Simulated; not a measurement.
**One crystal, many levels of theory: AlH3 (R-3c)**

What gap does each level of theory give for AlH3 (R-3c), and in what time?

Program: an electronic-structure code. Level of theory: density functionals, hybrids and G0W0, plane waves, PAW. Results are calculated unless marked as measured.

This is a report of a sequence of runs, with most program output left out.

In doubt: masses and optical values from hybrid runs of this build are listed as unsure (steps 7, 8), which bears on the screening that GW takes from such a start.

### 1. The structure

Symmetry: R-3c, No. 167, trigonal system. The conventional cell has a = 4.449 Å, b = 4.449 Å, c = 11.804 Å, α = 90.00°, β = 90.00°, γ = 120.00°. Nearest to Al lie 6 H at 1.72 Å. Nearest to H lie 2 Al at 1.72 Å. Farther neighbours are not listed.

The cell and positions come from the Crystallography Open Database and are kept as given unless a step says otherwise. The default PAW set here is soft_2. Its files were made with PBE.

### 2. LDA on the 6×6×6 mesh

This step: DFT, LDA, plane waves, PAW.

input.yaml

```yaml
crystal:
  lattice:
    - [2.22465, 1.2844022764, 3.9345666667]
    - [-2.22465, 1.2844022764, 3.9345666667]
    - [0.0, -2.5688045527, 3.9345666667]
  atoms:
    - { symbol: Al, position: [0.0, 0.0, 0.0] }
    - { symbol: Al, position: [0.5, 0.5, 0.5] }
    - { symbol: H, position: [0.878, 0.622, 0.25] }
    - { symbol: H, position: [0.25, 0.878, 0.622] }
    - { symbol: H, position: [0.622, 0.25, 0.878] }
    - { symbol: H, position: [0.122, 0.378, 0.75] }
    - { symbol: H, position: [0.75, 0.122, 0.378] }
    - { symbol: H, position: [0.378, 0.75, 0.122] }
kpoints:
  mp_grid: { grid: [6, 6, 6] }
  band_path:
    path:
      - [0.0, 0.0, 0.0]
      - [0.5, 0.5, 0.5]
      - [0.76229103, 0.23770897, 0.5]
      - [0.5, -0.23770897, 0.23770897]
      - [0.5, 0.0, 0.0]
      - [0.36885449, -0.36885449, 0.0]
      - [0.63114551, 0.0, 0.36885449]
      - [0.5, 0.0, 0.5]
      - [0.565572755, 0.0, 0.434427245]
    npoints: 1
hamiltonian:
  xc: lda
scf:
  occupations: { method: fixed }
  n_extra_bands: 6
output:
  eigenvalues: true
  forces: true
  stress: true
```

On the command line:

```console
$ dft run input.yaml --threads 3 --pin off --max-ram 64512MiB --backend cuda --events-out ev --progress --plain --runs-dir out --devices 1 --max-vram 24GiB  # rebuilt from the run's record
```

It took 5 s on 1 × NVIDIA H100 80GB HBM3 (shared by 3 runs) with 3 threads of AMD EPYC 7R13 (Zen 3), shared host; peak memory 0.87 GiB.

This step gave:

- pressure: -1.347 GPa
- gap: 1.954 eV
- valence top at: k = (0.566, 0.000, 0.434)
- conduction bottom at: Γ
- least direct gap: 2.014 eV

Over mesh and listed points the gap is 1.954 eV, from k = (0.566, 0.000, 0.434) to k = Γ. The least direct gap found is 2.014 eV, at k = Γ. On the 6×6×6 mesh alone the same run gives 1.962 eV, so that mesh misses an edge of LDA: 1.962 − 1.954 = +0.008 eV.

### 3. r2SCAN on the 6×6×6 mesh

Levels along a band path and on the mesh show where this functional puts the band edges.

This step: DFT, r2SCAN, plane waves, PAW.

Changes to input.yaml since step 2:

```diff
@@ -18,16 +18,10 @@
     path:
-      - [0.0, 0.0, 0.0]
-      - [0.5, 0.5, 0.5]
-      - [0.76229103, 0.23770897, 0.5]
-      - [0.5, -0.23770897, 0.23770897]
-      - [0.5, 0.0, 0.0]
-      - [0.36885449, -0.36885449, 0.0]
-      - [0.63114551, 0.0, 0.36885449]
-      - [0.5, 0.0, 0.5]
-      - [0.565572755, 0.0, 0.434427245]
-    npoints: 1
+      - [[0.0, 0.0, 0.0], [0.5, 0.5, 0.5], [0.76229103, 0.23770897, 0.5]]
+      - [[0.5, -0.23770897, 0.23770897], [0.5, 0.0, 0.0], [0.0, 0.0, 0.0], [0.36885449, -0.36885449, 0.0]]
+      - [[0.63114551, 0.0, 0.36885449], [0.5, 0.0, 0.5], [0.0, 0.0, 0.0]]
+    npoints: 10
 hamiltonian:
-  xc: lda
+  xc: r2scan
 scf:
-  occupations: { method: fixed }
+  occupations: { method: fermi_dirac, width: 0.02 }
   n_extra_bands: 6
@@ -37 +31,5 @@
   stress: true
+  write_density: true
+  write_potential: true
+  elf: true
+  volumetric_format: npy
```

It took 8.7 s on 1 × NVIDIA H100 80GB HBM3 (shared by 3 runs) with 3 threads; peak memory 1 GiB; 8.8 s of CPU time.

Numbers from this step:

| Property | Result |
| --- | --- |
| pressure | -0.9337 GPa |
| filled bands | 6 |
| gap | 2.944 eV |
| valence top at | k = (0.566, 0.000, 0.434) |
| conduction bottom at | Γ |
| least direct gap | 3.047 eV |

Over mesh and path the gap is 2.944 eV, from k = (0.566, 0.000, 0.434) to k = Γ. The least direct gap found is 3.047 eV, at k = Γ. On the 6×6×6 mesh alone the same run gives 2.962 eV, so that mesh misses an edge of r2SCAN: 2.962 − 2.944 = +0.018 eV. r2SCAN against LDA: 2.944 − 1.954 = +0.990 eV. The runs also differ in plane-wave cutoff (420 eV and 500 eV), so how much of this comes from the functional alone is not known.

### 4. HSE06 on the 4×4×4 mesh

HSE06 mixes in a quarter of exact exchange at short range.

This step: DFT, HSE06, plane waves, PAW.

input.yaml

```yaml
crystal:
  lattice:
    - [2.22465, 1.2844022764, 3.9345666667]
    - [-2.22465, 1.2844022764, 3.9345666667]
    - [0.0, -2.5688045527, 3.9345666667]
  atoms:
    - { symbol: Al, position: [0.0, 0.0, 0.0] }
    - { symbol: Al, position: [0.5, 0.5, 0.5] }
    - { symbol: H, position: [0.878, 0.622, 0.25] }
    - { symbol: H, position: [0.25, 0.878, 0.622] }
    - { symbol: H, position: [0.622, 0.25, 0.878] }
    - { symbol: H, position: [0.122, 0.378, 0.75] }
    - { symbol: H, position: [0.75, 0.122, 0.378] }
    - { symbol: H, position: [0.378, 0.75, 0.122] }
kpoints:
  mp_grid: { grid: [4, 4, 4] }
  band_path:
    path:
      - [0.0, 0.0, 0.0]
      - [0.5, 0.5, 0.5]
      - [0.76229103, 0.23770897, 0.5]
      - [0.5, -0.23770897, 0.23770897]
      - [0.5, 0.0, 0.0]
      - [0.36885449, -0.36885449, 0.0]
      - [0.63114551, 0.0, 0.36885449]
      - [0.5, 0.0, 0.5]
      - [0.565572755, 0.0, 0.434427245]
    npoints: 1
hamiltonian:
  xc: hse06
scf:
  occupations: { method: fixed }
  n_extra_bands: 6
output:
  eigenvalues: true
```

Elapsed: 11 s, on 1 × NVIDIA H100 80GB HBM3 (shared by 3 runs) with 3 threads; peak memory 1.1 GiB.

Numbers from this step:

```yaml
gap: 3.391 eV
valence_top_at: k = (0.566, 0.000, 0.434)
conduction_bottom_at: Γ
least_direct_gap: 3.506 eV
exact_exchange_fraction: 0.25
```

Over mesh and listed points the gap is 3.391 eV, from k = (0.566, 0.000, 0.434) to k = Γ. The least direct gap found is 3.506 eV, at k = Γ. On the 4×4×4 mesh alone the same run gives 3.414 eV, so that mesh misses an edge of HSE06: 3.414 − 3.391 = +0.023 eV. HSE06 against LDA: 3.391 − 1.954 = +1.437 eV. The runs also differ in mesh (6×6×6 and 4×4×4), so how much of this comes from the functional alone is not known.

### 5. PBE0 on the 4×4×4 mesh

PBE0 mixes in a quarter of exact exchange at all distances.

This step: DFT, PBE0, plane waves, PAW.

Changes to input.yaml since step 4:

```diff
@@ -29,3 +29,3 @@
 hamiltonian:
-  xc: hse06
+  xc: pbe0
 scf:
```

The job ended after 11 s (1 × NVIDIA H100 80GB HBM3 (shared by 3 runs) with 3 threads; peak memory 1.1 GiB).

Numbers from this step:

```yaml
gap: 4.122 eV
valence_top_at: k = (0.566, 0.000, 0.434)
conduction_bottom_at: Γ
least_direct_gap: 4.234 eV
exact_exchange_fraction: 0.25
```

Over mesh and listed points the gap is 4.122 eV, from k = (0.566, 0.000, 0.434) to k = Γ. The least direct gap found is 4.234 eV, at k = Γ. On the 4×4×4 mesh alone the same run gives 4.144 eV, so that mesh misses an edge of PBE0: 4.144 − 4.122 = +0.022 eV. PBE0 against HSE06: 4.122 − 3.391 = +0.731 eV, with the same mesh, files and cutoff, and both edges at the same k points.

### 6. G0W0@r2SCAN, 4×4×4 mesh, 605 empty bands, screening to 250 eV

G0W0 replaces the xc potential by a self-energy built once from the orbitals of the start. Levels are corrected in the window of bands that the input names, at points of the mesh.

This step: G0W0 on r2SCAN, plane waves, PAW.

input.yaml

```yaml
crystal:
  lattice:
    - [2.22465, 1.2844022764, 3.9345666667]
    - [-2.22465, 1.2844022764, 3.9345666667]
    - [0.0, -2.5688045527, 3.9345666667]
  atoms:
    - { symbol: Al, position: [0.0, 0.0, 0.0] }
    - { symbol: Al, position: [0.5, 0.5, 0.5] }
    - { symbol: H, position: [0.878, 0.622, 0.25] }
    - { symbol: H, position: [0.25, 0.878, 0.622] }
    - { symbol: H, position: [0.622, 0.25, 0.878] }
    - { symbol: H, position: [0.122, 0.378, 0.75] }
    - { symbol: H, position: [0.75, 0.122, 0.378] }
    - { symbol: H, position: [0.378, 0.75, 0.122] }
kpoints:
  mp_grid: { grid: [4, 4, 4] }
hamiltonian:
  xc: r2scan
scf:
  occupations: { method: fixed }
gw:
  n_empty_bands: 605
  ecut_chi: 250.0
  qp_bands: [v2, c2]
  qp_kpoints: band_edges
  screening: { model: contour_deformation }
```

It took 17 s on 1 × NVIDIA H100 80GB HBM3 (shared by 3 runs) with 3 threads; peak memory 2.2 GiB; 29 s of CPU time.

Numbers from this step:

```yaml
bands_summed: 611
rpa_eps_infinity_on_this_mesh_eigenvalues: 3.648, 3.648, 3.800
plane_waves_in_the_screening_matrix: 587
g0w0_gap_over_the_corrected_points: 4.848 eV
k_of_the_valence_top: 0, -0.5, -0.5
k_of_the_conduction_bottom: 0, 0, 0
starting_gap_on_the_mesh: 2.965 eV
z_at_the_valence_top: 0.7908
z_at_the_conduction_bottom: 0.8176
least_direct_g0w0_gap_over_the_corrected_points: 4.958 eV
```

Over 11 of 13 irreducible mesh points the G0W0 gap is 4.848 eV, from k = (0.000, -0.500, -0.500) to k = Γ. The r2SCAN gap of this run on the mesh is 2.965 eV. Other states bound it: the two that bound the G0W0 gap lie 2.973 eV apart in r2SCAN, so state for state the correction is 4.848 − 2.973 = +1.875 eV, while gap against gap it is 4.848 − 2.965 = +1.883 eV.

### 7. G0W0@HSE06, 4×4×4 mesh, 605 empty bands, screening to 250 eV

This step: G0W0 on HSE06, plane waves, PAW.

Changes to input.yaml since step 6:

```diff
@@ -17,3 +17,3 @@
 hamiltonian:
-  xc: r2scan
+  xc: hse06
 scf:
```

The job ended after 50 s (1 × NVIDIA H100 80GB HBM3 (shared by 3 runs) with 3 threads; peak memory 2.1 GiB; 68 s of CPU time).

This step gave:

| Item | Value |
| --- | --- |
| bands summed | 611 |
| RPA ε∞ on this mesh (eigenvalues) | 3.444, 3.444, 3.574 |
| plane waves in the screening matrix | 587 |
| G0W0 gap over the corrected points | 5.062 eV |
| k of the valence top | 0, -0.5, -0.5 |
| k of the conduction bottom | 0, 0, 0 |
| starting gap on the mesh | 3.414 eV |
| Z at the valence top | 0.8049 |
| Z at the conduction bottom | 0.8288 |
| least direct G0W0 gap over the corrected points | 5.183 eV |

Over 11 of 13 irreducible mesh points the G0W0 gap is 5.062 eV, from k = (0.000, -0.500, -0.500) to k = Γ. The HSE06 gap of this run on the mesh is 3.414 eV. The two states that bound the G0W0 gap lie that far apart at the start, so the correction of the gap is 5.062 − 3.414 = +1.648 eV. G0W0@HSE06 against G0W0@r2SCAN with 611 bands: 5.062 − 4.848 = +0.214 eV. The runs also differ in plane-wave cutoff (500 eV and 420 eV), so how much of this comes from the start alone is not known.

### 8. G0W0@PBE0, 4×4×4 mesh, 605 empty bands, screening to 250 eV

This step: G0W0 on PBE0, plane waves, PAW.

Changes to input.yaml since step 7:

```diff
@@ -17,3 +17,3 @@
 hamiltonian:
-  xc: hse06
+  xc: pbe0
 scf:
```

Elapsed: 36 s, on 1 × NVIDIA H100 80GB HBM3 (shared by 3 runs) with 3 threads; peak memory 2.1 GiB; 52 s of CPU time.

This step gave:

```
bands summed                                    : 611
RPA ε∞ on this mesh (eigenvalues)               : 3.246, 3.246, 3.357
plane waves in the screening matrix             : 587
G0W0 gap over the corrected points              : 5.287 eV
k of the valence top                            : 0, -0.5, -0.5
k of the conduction bottom                      : 0, 0, 0
starting gap on the mesh                        : 4.144 eV
Z at the valence top                            : 0.8168
Z at the conduction bottom                      : 0.8389
least direct G0W0 gap over the corrected points : 5.413 eV
```

Over 11 of 13 irreducible mesh points the G0W0 gap is 5.287 eV, from k = (0.000, -0.500, -0.500) to k = Γ. The PBE0 gap of this run on the mesh is 4.144 eV. Other states bound it: the two that bound the G0W0 gap lie 4.151 eV apart in PBE0, so state for state the correction is 5.287 − 4.151 = +1.136 eV, while gap against gap it is 5.287 − 4.144 = +1.143 eV. G0W0@PBE0 against G0W0@HSE06 with 611 bands: 5.287 − 5.062 = +0.225 eV, with the same mesh, files and cutoffs, and both edges at the same k points.

### 9. The ladder

Each gap is the least one over the points named; times are wall times on shared hosts, not benchmarks. A G0W0 time includes the run's own self-consistent start. Runs with listed points see these and the mesh alone, so an edge that moves elsewhere is missed. Rows marked * are further runs, not shown as steps, whose inputs differ from the G0W0 step on the same start in the columns given; solver thresholds can differ too.

```csv
level,mesh,"files, cutoff","bands summed, screening",points,gap (eV),valence top,conduction bottom,least direct gap (eV),time
LDA,6×6×6,"soft_2 PAW, 420 eV",-,mesh and listed points,1.954,"(0.566, 0.000, 0.434)",Γ,2.014,5 s
r2SCAN,6×6×6,"soft_2 PAW, 500 eV",-,mesh and path,2.944,"(0.566, 0.000, 0.434)",Γ,3.047,8.7 s
HSE06,4×4×4,"soft_2 PAW, 420 eV",-,mesh and listed points,3.391,"(0.566, 0.000, 0.434)",Γ,3.506,11 s
PBE0,4×4×4,"soft_2 PAW, 420 eV",-,mesh and listed points,4.122,"(0.566, 0.000, 0.434)",Γ,4.234,11 s
G0W0@r2SCAN*,4×4×4,"soft_2 PAW, 500 eV","105, 75 eV",11 of 13 irreducible mesh points,4.637,"(0.000, 0.250, 0.250)",Γ,4.728,6.1 s
G0W0@r2SCAN*,4×4×4,"soft_2 PAW, 500 eV","287, 150 eV",11 of 13 irreducible mesh points,4.791,"(0.000, -0.500, -0.500)",Γ,4.896,8.4 s
G0W0@r2SCAN,4×4×4,"soft_2 PAW, 500 eV","611, 250 eV",11 of 13 irreducible mesh points,4.848,"(0.000, -0.500, -0.500)",Γ,4.958,17 s
G0W0@HSE06,4×4×4,"soft_2 PAW, 420 eV","611, 250 eV",11 of 13 irreducible mesh points,5.062,"(0.000, -0.500, -0.500)",Γ,5.183,50 s
G0W0@PBE0,4×4×4,"soft_2 PAW, 420 eV","611, 250 eV",11 of 13 irreducible mesh points,5.287,"(0.000, -0.500, -0.500)",Γ,5.413,36 s
```

### 10. What came out

```
LDA, over mesh and listed points                                      : 1.954 eV
r2SCAN, over mesh and path                                            : 2.944 eV
HSE06, over mesh and listed points                                    : 3.391 eV
PBE0, over mesh and listed points                                     : 4.122 eV
G0W0@r2SCAN (611 bands, 4×4×4), over 11 of 13 irreducible mesh points : 4.848 eV
G0W0@HSE06, over 11 of 13 irreducible mesh points                     : 5.062 eV
G0W0@PBE0, over 11 of 13 irreducible mesh points                      : 5.287 eV
known limits                                                          : finite bands, screening cutoff and k mesh; no spin-orbit coupling in G0W0
```

The rows run from 1.954 eV (LDA) to 5.287 eV (G0W0@PBE0). They differ in mesh, plane-wave cutoff, bands and screening cutoff of G0W0 and the points over which the gap was sought as well as in level, so only pairs that share these are like for like. PBE0 against HSE06: 4.122 − 3.391 = +0.731 eV, with the same mesh, files and cutoff, and both edges at the same k points. G0W0@PBE0 against G0W0@HSE06 with 611 bands: 5.287 − 5.062 = +0.225 eV, with the same mesh, files and cutoffs, and both edges at the same k points. G0W0@r2SCAN (611 bands, 4×4×4) moves the gap of its own start on the mesh by 4.848 − 2.965 = +1.883 eV, with other states at the edges (they lie 2.973 eV apart at the start). Over mesh and path, r2SCAN puts the valence top at k = (0.566, 0.000, 0.434), where no G0W0 correction was computed. The G0W0 gap over the whole zone is therefore not known from this run; at its settings it can only be equal to or under the 4.848 eV found, and no correction is carried over from another point. For the start itself the gap is 2.944 eV over mesh and path and 2.965 eV on the mesh of the G0W0 run, in runs that differ in mesh (6×6×6 and 4×4×4). G0W0@HSE06 moves the gap of its own start on the mesh by 5.062 − 3.414 = +1.648 eV, between the same two levels. Over mesh and listed points, HSE06 puts the valence top at k = (0.566, 0.000, 0.434), where no G0W0 correction was computed. The G0W0 gap over the whole zone is therefore not known from this run; at its settings it can only be equal to or under the 5.062 eV found, and no correction is carried over from another point. For the start itself the gap is 3.391 eV over mesh and listed points and 3.414 eV on the mesh of the G0W0 run. G0W0@PBE0 moves the gap of its own start on the mesh by 5.287 − 4.144 = +1.143 eV, with other states at the edges (they lie 4.151 eV apart at the start). Over mesh and listed points, PBE0 puts the valence top at k = (0.566, 0.000, 0.434), where no G0W0 correction was computed. The G0W0 gap over the whole zone is therefore not known from this run; at its settings it can only be equal to or under the 5.287 eV found, and no correction is carried over from another point. For the start itself the gap is 4.122 eV over mesh and listed points and 4.144 eV on the mesh of the G0W0 run. For G0W0@r2SCAN: from 105 bands and 75 eV to 611 bands and 250 eV the gap moves by 4.848 − 4.637 = +0.211 eV (rung by rung 4.637, 4.791, 4.848 eV); bands and screening cutoff rise together, so their parts are not told apart. The states that bound the gap change along the series, so no limit is drawn and it is not known. The other G0W0 rows are shown at one basis each (611 bands), so their distance from the limit is not known here. The G0W0 runs are scalar-relativistic. No pair of G0W0 runs that differ in the mesh alone is shown (4×4×4 is a supercell whose nearest images lie 18 Å apart), so the error from the mesh is not known here. G0W0@r2SCAN runs of this series with other atomic data on the same mesh, not shown as steps, give 4.741 eV (hard PAW, 1000 eV, 911 bands, screening to 325 eV); where bands and cutoffs differ too, the part of the files is not isolated.

[Paths, hosts, dates, memory and timing lines, banners, echoed tables and standing remarks are left out of the program output.]

[Logs are printed without paths, hosts, clocks, repeated set-up lines and the standing remarks that a program may print on its own settings, such as how far it seeks lower states.]

[Runs of the session that timed out or met a known fault of the program may be left out.]

[Cells called generated may have been cut or substituted from an entry of the Crystallography Open Database or the Materials Project.]

[Hosts, paths, dates, database ids (printed as entryN), source tags and the programs' standing remarks are cut or masked in the printed files.]

[Where an RPA ε∞ is given, it is that of the G0W0 mesh and is not shown converged in it. Names of k-points follow the symmetry that the program found, which can be lower than the space group named. Band edges on a path are those of the sampled points; other points can move an edge, and change direct to indirect where valleys lie close.]

[Hybrid gaps are those of their k-mesh and are not shown converged in it.]
